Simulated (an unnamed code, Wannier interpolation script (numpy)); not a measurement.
# CaHg: cost and accuracy of the Hall conductivities

Aim: repeat the whole chain for CaHg with tighter settings, and see what each step buys.

Program: the unnamed code. Level of theory: PBE, plane waves, spinors with spin–orbit coupling; Wannier interpolation. Results are calculated unless marked as measured.

Most raw output is cut from this account.

**1. The structure**

It takes space group Pm-3m (No. 221, cubic). Conventional cell: a = 3.755 Å, b = 3.755 Å, c = 3.755 Å, α = 90.00°, β = 90.00°, γ = 90.00°. Nearest to Ca lie 8 Hg at 3.25 Å. Hg has 8 Ca at 3.25 Å nearest. Farther neighbours are not listed.

The cell is taken from the Materials Project. The cell comes from a database of computed structures and need not be a phase that has been made.

**2. The state with spin–orbit coupling, the unnamed code**

A spin Hall current needs spin–orbit coupling here, so the states are spinors from the start. The run fixes the density and the energy scale for the windows of the Wannier step. A path through the zone is solved too, as a test for the model.

input.yaml reads:

```yaml
crystal:
  lattice:
    - [3.75465468, 0.0, 0.0]
    - [0.0, 3.75465468, 0.0]
    - [0.0, 0.0, 3.75465468]
  atoms:
    - { symbol: Ca, position: [0.0, 0.0, 0.0] }
    - { symbol: Hg, position: [0.5, 0.5, 0.5] }
kpoints:
  mp_grid: { grid: [5, 5, 5] }
  band_path:
    path:
      - [0.0, 0.0, 0.0]
      - [0.0, 0.5, 0.0]
      - [0.5, 0.5, 0.0]
      - [0.0, 0.0, 0.0]
      - [0.5, 0.5, 0.5]
      - [0.0, 0.5, 0.0]
    npoints: 15
scf:
  occupations: { method: fermi_dirac, width: 0.05 }
  n_extra_bands: 24
  max_iter: 120
hamiltonian:
  xc: pbe
magnetization:
  noncollinear: true
  spin_orbit: true
output:
  write_bands: true
  eigenvalues: true
checkpoint:
  write: ck
```

Launch:

```
$ dft run input.yaml --threads 2 --pin off --max-ram 5120MiB --backend cpu --events-out ev --progress --plain --runs-dir out
```

The job ended after 13 s (2 threads of Arm Neoverse V2, shared host; peak memory 0.51 GiB; 26 s of CPU time).

Read from the output:

```yaml
fermi_energy: 10.93 eV
```

The run, held to time reversal, converged; its Fermi energy lies at 10.93 eV on this program's zero.

**3. Overlaps and projections**

The dense sums are done on a tight-binding model made from this coarse mesh. The frozen window covers the Fermi energy, where the model has to be best; the outer window reaches high to give the trial orbitals states to project on.

Trial orbitals: Ca 4s, Ca 4p, Ca 3d, Hg 6s, Hg 6p and Hg 5d (36 spinor functions). The windows are counted from the Fermi energy of the run before: outer to 28.0 eV above it, frozen to 2.0 eV.

input.yaml, the sections that differ from step 2:

```yaml
kpoints:
  mp_grid: { grid: [5, 5, 5] }
checkpoint:
  read: ck
output:
  wannier:
    kmesh: [3, 3, 3]
    projections:
      - { species: Ca, l: s, shell: 4 }
      - { species: Ca, l: p, shell: 4 }
      - { species: Ca, l: d, shell: 3 }
      - { species: Hg, l: s, shell: 6 }
      - { species: Hg, l: p, shell: 6 }
      - { species: Hg, l: d, shell: 5 }
    seedname: w
    disentanglement: { window: [2.64, 38.94], frozen_window: [2.64, 12.93] }
# crystal, scf, hamiltonian, magnetization: as in step 2
```

It took 14 s on 2 threads; peak memory 0.55 GiB; 27 s of CPU time.

The run wrote the overlaps, projections and energies for the next step.

**4. Berry-phase sums**

Now the model is summed over the zone. Several meshes show the convergence; the finer ones use the symmetry of the state to skip equivalent points.

A script picks the subspace from the projections, lowers the spread by a short descent, and takes spin and orbital operators from the orthonormalised projections. Pairs of states closer than 0.02 eV are damped in the spin and orbital sums (the key broadening serves the optics alone). Meshes are rounded to multiples of the Wannier mesh, and the results are averaged over the point group, which imposes its zeros and equalities. The tops of the windows are set anew from the energies on the Wannier mesh. The key l_leaves_out drops the listed p shells from the orbital operator. 

berry.in reads:

```
seed = w
model = projections
fermi_energy = 10.92988
temperature = 300
threads = 2
electrons = 14
meshes = 21 21 21  45 45 45  66 66 66
reduce_mesh = true
outer_window = 2.64 38.91
frozen_window = 2.64 12.93
subspace_iterations = 15
spread_steps = 150
start = atomic
l_leaves_out = 2 5  # p shells of the metals
broadening = 0.1
bands_file = bands.tsv
path = 0 0 0  0 0.5 0  0.5 0.5 0  0 0 0  0.5 0.5 0.5  0 0.5 0
check_window = 1.5
```

Launch:

```
$ python berry.py berry.in
```

Elapsed: 36 s, on 2 threads; peak memory 0.24 GiB.

The model misses the run's bands near the Fermi energy by more than 50 meV r.m.s. or 400 meV, so its sums are not taken as properties.

Read from the output:

```
least singular value of the projections            : 0.1045
miss along the path near the Fermi energy, r.m.s.  : 0.2762 eV
miss along the path near the Fermi energy, largest : 0.8727 eV
```

**5. SCF on spinors, the unnamed code**

The chain is run anew with the self-consistent mesh, the Wannier mesh and the top of the frozen window raised together, so their effects aren't told apart.

input.yaml, the sections that differ from step 3:

```yaml
kpoints:
  mp_grid: { grid: [6, 6, 6] }
  band_path:
    path:
      - [0.0, 0.0, 0.0]
      - [0.0, 0.5, 0.0]
      - [0.5, 0.5, 0.0]
      - [0.0, 0.0, 0.0]
      - [0.5, 0.5, 0.5]
      - [0.0, 0.5, 0.0]
    npoints: 15
output:
  write_bands: true
  eigenvalues: true
checkpoint:
  write: ck
# crystal, scf, hamiltonian, magnetization: as in step 3
```

Launch:

```
$ dft run input.yaml --threads 2 --pin off --max-ram 5120MiB --backend cpu --events-out ev --progress --plain --runs-dir out
```

It took 16 s on 2 threads; peak memory 0.51 GiB.

This step gave:

- Fermi energy: 11.09 eV

The run, held to time reversal, converged; its Fermi energy lies at 11.09 eV on this program's zero.

Against the run before, the free energy moves by 14 meV an atom.

**6. The Wannier set**

The Wannier step is made anew for this run.

Trial orbitals: Ca 4s, Ca 4p, Ca 3d, Hg 6s, Hg 6p and Hg 5d (36 spinor functions). The windows are counted from the Fermi energy of the run before: outer to 28.0 eV above it, frozen to 3.0 eV.

input.yaml, the sections that differ from step 5:

```yaml
kpoints:
  mp_grid: { grid: [6, 6, 6] }
checkpoint:
  read: ck
output:
  wannier:
    kmesh: [4, 4, 4]
    projections:
      - { species: Ca, l: s, shell: 4 }
      - { species: Ca, l: p, shell: 4 }
      - { species: Ca, l: d, shell: 3 }
      - { species: Hg, l: s, shell: 6 }
      - { species: Hg, l: p, shell: 6 }
      - { species: Hg, l: d, shell: 5 }
    seedname: w
    disentanglement:
      window: [2.65, 39.11]
      frozen_window: [2.65, 14.09]
      conv_tol: 1.0e-07
      mix: 1.0
    minimise: true
    conv_tol: 1.0e-05
    max_iter: 1500
    write_tb: true
# crystal, scf, hamiltonian, magnetization: as in step 5
```

Run time: 33 s. Hardware: 2 threads; peak memory 0.77 GiB; 63 s of CPU time.

Read from the output:

```yaml
gauge_invariant_spread: 35.66 Å²
total_spread: 44.33 Å²
line_searches_of_the_spread: 40
subspace_iterations: 48
mean_miss_of_frozen_states_between_mesh_points: 0.004168 eV
```

The run warns that some states missed the solver's threshold; the test on the path below shows whether that reached the model.

**7. Berry-phase sums**

The script again builds its own model from the overlaps and sums it.

berry.in reads:

```
seed = w
model = projections
fermi_energy = 11.09224
temperature = 300
threads = 2
electrons = 14
meshes = 20 20 20  44 44 44  68 68 68
reduce_mesh = true
outer_window = 2.65 38.80
frozen_window = 2.65 14.09
subspace_iterations = 15
spread_steps = 150
start = atomic
broadening = 0.2
bands_file = bands.tsv
path = 0 0 0  0 0.5 0  0.5 0.5 0  0 0 0  0.5 0.5 0.5  0 0.5 0
check_window = 1.5
```

Launch:

```
$ python berry.py berry.in
```

It took 34 s on 2 threads; peak memory 0.32 GiB.

Counting electrons on the dense mesh moves the Fermi energy by -73 meV from the typed one; the mesh and smearing of the self-consistent run and the miss of the model all enter. All sums of the script use the moved value.

The model follows the run's bands within 1.5 eV of the Fermi energy to 24 meV r.m.s. and 54 meV at worst, inside the 50 and 400 meV that were set as limits.

On the meshes from coarse to fine the spin Hall component z:xy at 300 K reads 28, 28 and 27 (hbar/e) S/cm. The value is small.

**8. Self-consistent run, the unnamed code**

input.yaml, the sections that differ from step 6:

```yaml
kpoints:
  mp_grid: { grid: [7, 7, 7] }
  band_path:
    path:
      - [0.0, 0.0, 0.0]
      - [0.0, 0.5, 0.0]
      - [0.5, 0.5, 0.0]
      - [0.0, 0.0, 0.0]
      - [0.5, 0.5, 0.5]
      - [0.0, 0.5, 0.0]
    npoints: 15
output:
  write_bands: true
  eigenvalues: true
checkpoint:
  write: ck
# crystal, scf, hamiltonian, magnetization: as in step 6
```

Launch:

```
$ dft run input.yaml --threads 2 --pin off --max-ram 5120MiB --backend cpu --events-out ev --progress --plain --runs-dir out
```

The job ended after 15 s (2 threads; peak memory 0.51 GiB; 31 s of CPU time).

This step gave:

* Fermi energy: 10.93 eV

The run, held to time reversal, converged; its Fermi energy lies at 10.93 eV on this program's zero.

Against the run before, the free energy moves by 7.1 meV an atom.

**9. Wannier functions**

Trial orbitals: Ca 4s, Ca 4p, Ca 3d, Hg 6s, Hg 6p and Hg 5d (36 spinor functions). The windows are counted from the Fermi energy of the run before: outer to 28.0 eV above it, frozen to 4.0 eV.

input.yaml, the sections that differ from step 8:

```yaml
kpoints:
  mp_grid: { grid: [7, 7, 7] }
checkpoint:
  read: ck
output:
  wannier:
    kmesh: [5, 5, 5]
    projections:
      - { species: Ca, l: s, shell: 4 }
      - { species: Ca, l: p, shell: 4 }
      - { species: Ca, l: d, shell: 3 }
      - { species: Hg, l: s, shell: 6 }
      - { species: Hg, l: p, shell: 6 }
      - { species: Hg, l: d, shell: 5 }
    seedname: w
    disentanglement: { window: [2.63, 38.95], frozen_window: [2.63, 14.93] }
# crystal, scf, hamiltonian, magnetization: as in step 8
```

Elapsed: 18 s, on 2 threads; peak memory 0.79 GiB.

The run warns that some states missed the solver's threshold; the test on the path below shows whether that reached the model.

The run wrote the overlaps, projections and energies for the next step.

**10. Interpolation on dense meshes**

berry.in reads:

```
seed = w
model = projections
fermi_energy = 10.93131
temperature = 300
threads = 2
electrons = 14
meshes = 20 20 20  45 45 45  65 65 65
reduce_mesh = true
outer_window = 2.63 38.85
frozen_window = 2.63 14.93
subspace_iterations = 15
spread_steps = 150
start = atomic
l_leaves_out = 2 5  # p shells of the metals
broadening = 0.05
bands_file = bands.tsv
path = 0 0 0  0 0.5 0  0.5 0.5 0  0 0 0  0.5 0.5 0.5  0 0.5 0
check_window = 1.5
```

Launch:

```
$ python berry.py berry.in
```

Wall time 57 s (2 threads); peak memory 0.57 GiB; 88 s of CPU time.

Counting electrons on the dense mesh moves the Fermi energy by +93 meV from the typed one; the mesh and smearing of the self-consistent run and the miss of the model all enter. All sums of the script use the moved value.

The model follows the run's bands within 1.5 eV of the Fermi energy to 17 meV r.m.s. and 46 meV at worst, inside the 50 and 400 meV that were set as limits.

On the meshes from coarse to fine the spin Hall component z:xy at 300 K reads 31, 33 and 33 (hbar/e) S/cm. The last step changes it by about 2 %, so at the Fermi energy the sum has settled for this model.

**11. Side by side**

| run | spin Hall conductivity ((hbar/e) S/cm) | miss along the path near the Fermi energy, r.m.s. (eV) | core-minutes |
| --- | --- | --- | --- |
| 420 eV, SCF 6×6×6, Wannier 4×4×4 | 27 | 0.0239 | 2.7 |
| 420 eV, SCF 7×7×7, Wannier 5×5×5 | 33 | 0.0169 | 3.0 |

The runs together, line z:xy. Table of spin Hall conductivity, z:xy by shift of the Fermi energy, zero at the neutral filling; values in (hbar/e) S/cm:

```csv
shift of the Fermi energy (eV),"420 eV, SCF 6×6×6, Wannier 4×4×4","420 eV, SCF 7×7×7, Wannier 5×5×5"
-1.50,4.8,4.3
-1.40,5,4.6
-1.35,5,4.7
-1.25,4.8,4.6
-1.20,5.1,5
-1.10,12.1,12.7
-1.00,34.3,32.8
-0.95,51.8,47.3
-0.85,82.3,79.3
-0.75,54.6,74.6
-0.70,31.6,54.7
-0.60,16.4,38.9
-0.55,14.8,37.6
-0.45,-4.6,21.3
-0.35,-71.2,-37.1
-0.30,-89.2,-55.8
-0.20,-84.8,-64.2
-0.10,-19.1,-10.5
-0.05,7.2,14.3
0.00,27.4,32.6
0.05,43.9,47.3
0.10,57.3,58.8
0.20,77.6,74.8
0.30,91.8,85.1
0.35,97.2,88.8
0.45,105,93
0.55,109,93.7
0.60,109,92.7
0.70,107,90.9
0.75,103,88.7
0.85,93.8,79.7
0.95,77.2,66
1.00,67.4,56.6
1.10,40.9,33.5
1.20,9.2,3.2
1.25,-9.2,-15.7
1.35,-46.2,-52.1
1.40,-61.3,-65.6
1.50,-71.8,-70.3
```

**12. Outcome**

| Quantity | Value |
| --- | --- |
| spin Hall conductivity z:xy, 420 eV, SCF 6×6×6, Wannier 4×4×4 | 27 (hbar/e) S/cm |
| spin Hall conductivity z:xy, 420 eV, SCF 7×7×7, Wannier 5×5×5 | 33 (hbar/e) S/cm |

In words: Runs whose values don't stand are left out. From the first to the last of the runs compared the spin Hall conductivity goes from 27 to 33 (hbar/e) S/cm, at 1.1 times the cost; the last two still differ by 6, so even the tightest is not shown to be converged. The key l_leaves_out is set in some of the runs alone, so the orbital Hall values in their logs rest on different operators. Some of the Wannier steps also ran the program's own minimisation, which adds to their cost and isn't used in the sums. Only the intrinsic part is computed; wherever there are carriers, scattering adds side-jump and skew parts of either sign. The cell comes from a database of computed structures and need not be a phase that has been made.

[Logs and program files are shortened in this print: banners, set-up blocks, solver, clock and traceback lines can be left out without a mark of their own.]

[Logs are printed without paths, hosts, clocks, repeated set-up lines and the standing remarks that a program may print on its own settings, such as how far it seeks lower states.]

[Hosts, paths, dates, database ids (printed as entryN), source tags and the programs' standing remarks are cut or masked in the printed files.]

[Where a cell is said to come from a database of computed structures, the database is the Materials Project.]

[Lattice constants of own cells that a recipe calls measured were typed without a cited source.]
